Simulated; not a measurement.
# Si_C (site 2) (+2) in a 108-atom cell of SiC (P6_3mc), part 2 of 2

Aim: the structure, spin and electronic states of Si_C (site 2) in SiC (P6_3mc) with charge +2. The model is a cell of 108 host atoms with 1 C taken out and 1 Si put in.

Plane-wave PAW DFT, r2SCAN; relaxation and single points of a defect supercell at fixed charge in a uniform background.

So far: The structure; Geometry, r2SCAN.

### Step 2. Geometry, r2SCAN (continued)

Level of this step: plane-wave PAW DFT, r2SCAN; relaxation of all atoms of a defect supercell at fixed charge in a uniform background; PAW set soft_1.

Step by step:

```csv
step,energy less that of the first step (eV),largest force component (eV/Å)
1,0.0000,12.5411
2,-7.9375,3.7944
3,-10.4126,0.3800
4,-10.3910,0.6700
5,-10.4483,0.0766
6,-10.4494,0.0211
7,-10.4495,0.0067
```

Relaxation step 4 was tried and not accepted.

The atoms that moved most (Å, from the sites as typed, ahead of the random displacement, the mean shift of all atoms taken out):

```csv
atom,dx,dy,dz,length
Si101,0.009,0.006,0.338,0.338
Si62,-0.257,0.147,-0.127,0.322
Si50,-0.042,-0.260,-0.111,0.286
Si98,0.209,0.167,-0.102,0.286
C107,0.035,0.029,0.060,0.075
C58,-0.010,-0.034,-0.065,0.075
Si99,0.024,0.014,0.068,0.073
Si51,0.002,-0.020,0.066,0.069
```

The largest force component ends at 0.0067 eV/Å, within the tolerance of 0.02 eV/Å. The energy fell by 10.45 eV, counted from the randomly displaced start.

Neighbours of Si104 at the end:

```csv
atom,distance (Å)
Si50,2.166
Si98,2.173
Si62,2.213
Si101,2.220
C92,3.095
C32,3.099
C68,3.121
C80,3.124
C56,3.132
C59,3.139
C8,3.139
C71,3.141
C106,3.150
C70,3.152
C107,3.155
C58,3.158
```

### Step 3. Single point on the relaxed structure

Defect states can disperse in a cell of this size, so the energy is taken again at a 2×2×2 shifted mesh, on the relaxed structure. This run also reports how far each state near the gap is spread, and the spin density at the nuclei.

The sampling is now a 2×2×2 shifted mesh.

Contents of qp2_M2.point/input.yaml:

```yaml
crystal:
  checkpoint: "../qp2_M2.relax.run"
  host: checkpoint
total_charge: 2
basis:
  ecutwfc: 500
  xc_grid: 2
hamiltonian:
  xc: r2scan
  pseudopotentials: { kind: paw, paw: { folder: soft_1 } }
kpoints:
  mp_grid: { grid: [2, 2, 2], shift: [0.5, 0.5, 0.5] }
magnetization:
  spin_polarized: true
  initial_magnetization: 2
  spin_locking: { lock_magnetization: hard }
scf:
  occupations: { method: fermi_dirac, width: 0.01 }
  max_iter: 100
output:
  forces: true
  eigenvalues: true
  charged_corrections:
    epsilon: [7.09, 7.09, 7.35]
    static_epsilon: [10.43, 10.43, 10.95]
    defect_position: [0.666667, 0.666667, 0.374367]
  eigenstates: { localisation: true }
  populations: true
  efg: {}
checkpoint:
  read: "../qp2_M2.relax.run"
  write: "../qp2_M2.point.run"
  compress: false
  write_wavefunctions: false
  write_every: 100000
```

Run with:

```bash
$ dft run input.yaml --threads 8 --pin off --max-ram 15073MiB --backend cpu --events-out ev --progress --plain --runs-dir out
```

Numbers of over 12 decimals in the logs are rounded to 6 here.

The program printed:

```text
[...]
crystal.checkpoint: the structure is that of <dir>, a `relax` run, at its step 7: its result, under r2scan at a charge of 2 e; 108 atoms read, 0 with a starting moment; crystal.structure_sha256 for this input is
[...]
Crystal: 108 atoms, lattice volume = 1116.095 Å³
Basis set: ecut = 500 eV, 28399 PW (Γ), exchange–correlation on 144×144×240 points (8 copies of the dense FFT grid, shifted against one another)
Bands: 324, of which v1, the nominal top of the filled ones, is band 215 counted from 1 (214 counted from 0)
Symmetry: 1 space group operations
[...]
k-points: 4 of 8 (time reversal used)
[...]
Stability of the state it starts from, as read at its close in the collinear treatment: not read, because the mixer in use, unlike msr1, does not test its closes by its own steps (another_mixer); its run was given moments
Starting moments: Σ|m| = 2 μB on 108 of 108 sites; this step starts from the density that it was given
[...]
SCF iter  13: F=-48534.137918 eV  HF=-48534.137918 eV  |F-HF|=4.07e-10  |Δ(HF+E_count)|=   3.80e-9  Δρ=3.80e-7 (↑3.80e-7 ↓3.66e-7)  dr2=5.03e-9  dr2_τ=2.18e-11  dr2_m=1.28e-10  M=2.000 μB ∫|m|=2.180 μB  ethr=4.78e-12  ⟨swp⟩=3.4  Hψ=5643  notcnv=0
SCF 1 converged in 13 iterations: F = -48534.137918 eV  dr2 = 5.03e-9
[...]
this state was not tested for a lower state beside it, because the mixer in use, unlike msr1, does not test its closes by its own steps (another_mixer; see scf.mixing.algorithm and scf.lower_state_search)
SCF converged after 13 iterations
Magnetization: 2.0000 μB (216.0000 up, 214.0000 down)
Absolute magnetization: 2.1840 μB (∫|ρ↑−ρ↓|, with the PAW one-centre terms)
[...]
Per-site moments (μB) at R_I (Å): [(4.170951468432546e-5, 0.775085), (0.00558012, 0.764103), (-0.000275466, 0.774423), [... 105 left out ...]
Free energy (F): -48534.137918 eV
[...]
Internal energy: -48534.137339 eV  (E = F + TS)
E sigma→0 (E₀):  -48534.137629 eV
Entropy (-TS):   -0.000579 eV (-0.005 meV/atom)
Fermi energy:    9.572824 (↑ 10.763540, ↓ 9.563219) eV
[...]
--- Forces (eV/Å), atoms counted from 1 ---
  atom   1  Si     0.05265994    -0.01909759     0.02715655
  atom   2  Si     0.28326618    -0.17683561    -0.22345644
  [... 29 atoms left out ...]
  atom  32  C     -0.01913883     0.01917341    -0.01283923
  [... 17 atoms left out ...]
  atom  50  Si     0.45036788    -0.18682270    -0.33115863
  [... 5 atoms left out ...]
  atom  56  C     -0.03568696     0.16007107     0.09073491
  [... 5 atoms left out ...]
  atom  62  Si     0.16162332    -0.07348616     0.07462149
  [... 5 atoms left out ...]
  atom  68  C     -0.03468514    -0.02563838    -0.05979071
  [... 11 atoms left out ...]
  atom  80  C      0.00033488     0.04782635    -0.07055607
  [... 11 atoms left out ...]
  atom  92  C     -0.04362142     0.02197989    -0.05403922
  [... 5 atoms left out ...]
  atom  98  Si     0.27679775    -0.32449723    -0.40842501
  [... 2 atoms left out ...]
  atom 101  Si    -0.14568627    -0.02149911    -0.50083326
  [... 2 atoms left out ...]
  atom 104  Si    -0.25161048     0.20441158     0.50416922
  [... 4 atoms left out ...]
  max |Σ_I F_I| component: 4.05e-2 eV/Å
--- PAW observables at the nuclei: V_zz in 10²¹ V/m², potentials from the cell's mean, atoms counted from 1 ---
  [... 62 lines on atoms farther from the defect left out ...]
  atom  32  C  V_zz =    -0.344599   η = 0.8236   by run symmetry: allowed
            electrostatic potential = -418.249568 V   contact ρ = 865.768262 e/Å³   contact ρ_s (e/Å³): all electrons +0.120225, valence +0.186836
  [... 34 lines on atoms farther from the defect left out ...]
  atom  50  Si V_zz =    +0.836671   η = 0.9135   by run symmetry: allowed
[...]
atom  56  C  V_zz =    +0.315071   η = 0.4408   by run symmetry: allowed
[...]
atom  62  Si V_zz =    +2.659373   η = 0.2096   by run symmetry: allowed
[...]
atom  68  C  V_zz =    -0.385441   η = 0.8734   by run symmetry: allowed
[...]
atom  80  C  V_zz =    -0.392745   η = 0.8852   by run symmetry: allowed
[...]
atom  92  C  V_zz =    -0.353127   η = 0.9413   by run symmetry: allowed
[...]
atom  98  Si V_zz =    +1.043530   η = 0.7116   by run symmetry: allowed
[...]
atom 101  Si V_zz =    +1.887841   η = 0.1735   by run symmetry: allowed
[...]
atom 104  Si V_zz =    +2.468196   η = 0.6862   by run symmetry: allowed
[...]
F Makov-Payne    = n/a  (the rows are of the electrons' constant alone; dft place-levels tells what screens the charge)
[...]
--- Band table (eV; the first three rows and the last of 8) ---
[...]
[... further k-points left out ...]
--- Löwdin populations: 108 sites ---
  site symbol       q [e]    m [muB]
     0     Si      2.9167    -0.0005
     1     Si      2.9182    -0.0016
  [... 29 atoms left out ...]
    31      C      4.9406     0.0913
  [... 17 atoms left out ...]
    49     Si      3.1244     0.0301
  [... 5 atoms left out ...]
    55      C      4.9517     0.0873
  [... 5 atoms left out ...]
    61     Si      3.0986     0.0683
  [... 5 atoms left out ...]
    67      C      4.9401     0.0967
  [... 11 atoms left out ...]
    79      C      4.9400     0.0966
  [... 11 atoms left out ...]
    91      C      4.9405     0.0905
  [... 5 atoms left out ...]
    97     Si      3.1192     0.0378
  [... 2 atoms left out ...]
   100     Si      3.1240     0.0231
  [... 2 atoms left out ...]
   103     Si      3.9614     0.5036
  [... 4 atoms left out ...]
  spilling = 0.010212 (of n_electrons = 430.000000)
```

It took 4.9 min on 8 threads of Arm Neoverse V1, shared host; peak memory 11 GiB.

Under r2SCAN at a 2×2×2 shifted mesh the largest force component on this structure is 0.50 eV/Å, so it isn't at rest in these settings.

States next to the filling edge at the first k-point, on the run's own zero (eigenstates.tsv). The participation number counts the atoms that a state is spread over, of 108; bands count from 0.

```csv
spin,band,energy (eV),occupation,participation,largest share on,share
down,208,8.758,1.00,61.4,C55,0.04
down,209,8.804,1.00,74.0,Si104,0.03
down,210,8.928,1.00,65.5,Si104,0.05
down,211,9.063,1.00,66.9,C19,0.03
down,212,9.102,1.00,59.9,Si104,0.05
down,213,9.200,1.00,62.4,Si104,0.05
down,214,9.614,0.01,20.4,Si104,0.16
down,215,9.738,0.00,12.4,Si104,0.21
down,216,12.215,0.00,78.2,Si62,0.03
down,217,12.310,0.00,94.0,Si64,0.02
down,218,12.520,0.00,74.5,Si101,0.04
up,210,8.813,1.00,65.3,Si104,0.05
up,211,8.997,1.00,64.5,C19,0.04
up,212,9.029,1.00,63.6,C43,0.05
up,213,9.143,1.00,59.7,C103,0.04
up,214,9.290,1.00,21.6,Si104,0.15
up,215,9.394,1.00,38.5,Si104,0.10
up,216,12.182,0.00,76.6,Si62,0.03
up,217,12.281,0.00,92.0,Si64,0.02
up,218,12.496,0.00,72.9,Si101,0.04
up,219,12.597,0.00,90.0,Si87,0.02
up,220,12.783,0.00,92.2,Si104,0.02
```

Under r2SCAN at the first k-point of a 2×2×2 shifted mesh, the highest filled state is spin up, spread over 38 of 108 atoms, and the lowest empty one, 0.22 eV above it, is spin down, spread over 20 of 108 atoms.

Valence electrons by atom (Löwdin), nearest atoms first, with the excess over far atoms of the same element, which can also hold differences between inequivalent host sites (the log counts sites from 0):

```csv
atom,distance from the centre (Å),electrons,excess
Si104,0.01,3.961,1.035
Si50,2.17,3.124,0.198
Si98,2.17,3.119,0.193
Si62,2.21,3.099,0.173
Si101,2.23,3.124,0.198
C92,3.10,4.941,-0.027
C32,3.10,4.941,-0.027
C68,3.12,4.940,-0.028
```

The largest moments in the atoms' spheres: Si104 0.21, C68 0.06, C80 0.06, C32 0.06, C92 0.06, C8 0.06 μB.

Isotropic hyperfine couplings from the contact spin densities (Fermi contact term with core polarisation, no dipolar part), the largest:

```csv
atom,isotope,distance from the centre (Å),contact spin density (e/Å³),A (MHz)
Si104,29Si,0.01,0.585,-38.5
C32,13C,3.10,0.120,10.0
C92,13C,3.10,0.117,9.8
C68,13C,3.12,0.117,9.7
C80,13C,3.12,0.114,9.5
Si2,29Si,4.74,-0.116,7.6
Si101,29Si,2.23,-0.104,6.8
C70,13C,3.15,0.0688,5.7
C8,13C,3.14,0.0683,5.7
Si50,29Si,2.17,-0.0855,5.6
```

From the caveats of place-levels on the r2SCAN run of this state at a 2×2×2 shifted mesh, each cut to its opening words:

- charge +2 (2 μB): it parts from the run at its places by a charge that spreads by about 1.5 Å along one vector (1.4 Å or more is wide), by its potential at epsilon [7.09, 7.09, [...]
- charge +2 (2 μB): a band-filling correction moves a carrier to the host's band edge, which changes its energy by -0.270 eV
- charge +2 (2 μB): the host's ions (past the first shell or, of a walk that freed a part, those that it held) aren't shown at rest: they stand up to 0.076 Å off their sites, 1.46 [...]
- charge +2 (2 μB): flagged: stability check not made

### Step 4. Outcome

```json
{
 "charge": "+2",
 "total moment": "2.00 μB, locked in the input",
 "energy gained in the first finished relaxation of this state as set up": "10.45 eV, from the randomly displaced start",
 "largest displacement from the ideal sites": "0.34 Å",
 "neighbours of Si104": "Si 2.17, Si 2.17, Si 2.21, Si 2.22, C 3.10, C 3.10, C 3.12, C 3.12, C 3.13, C 3.14, C 3.14, C 3.14, C 3.15, C 3.15 Å",
 "move of Si104 off its site": "0.01 Å",
 "highest filled state at the first k-point": "spin up, spread over 38 of 108 atoms",
 "lowest empty state at the first k-point": "0.22 eV above it, spin down, spread over 20 of 108 atoms"
}
```

**Reading.** At charge +2 the cell relaxes by 10.45 eV from its start (a figure that depends in part on that start) in its first finished relaxation; after the last one (r2SCAN) atoms stand up to 0.34 Å from the ideal sites; at the first k-point the highest filled state is spread over 38 of 108 atoms and the lowest empty one lies 0.22 eV above it. place-levels (r2SCAN) holds charge +2 at 2 μB (lowest) and 0 μB (0.04 eV over the lowest), and puts (+2/+1) at -0.07 eV (with band filling) above the valence top, with a gap of 2.37 eV. The energy fell by 10.450 eV from the randomly displaced start; against the sites as typed, Si101 ends farthest off, by 0.34 Å, once the mean shift is taken out. Against a neutral run at the same places, place-levels reads the difference in charge as wide (1.53 Å where it is widest against the cell, wide from 1.39 Å); the carrier so read can be that of either run. Under r2SCAN at a 2×2×2 shifted mesh, the place-levels run that reads this state adds a band-filling term of -0.27 eV, which it does where it finds carriers beyond a band edge of the host. Limits: r2SCAN makes the gap too small and tends to spread out bound carriers; force components of up to 0.50 eV/Å remain in a run at the final settings.

[Logs are printed without paths, hosts, clocks, repeated set-up lines and the standing remarks that a program may print on its own settings, such as how far it seeks lower states.]

[Hosts, paths, dates, database ids (printed as entryN), source tags and the programs' standing remarks are cut or masked in the printed files.]

[A defect's name tells the site on which it was built; relaxed atoms can leave that site.]

[For some hosts the program warned that the k-mesh of the response run may be too coarse for force constants and the static dielectric constant; such warnings are not shown here.]
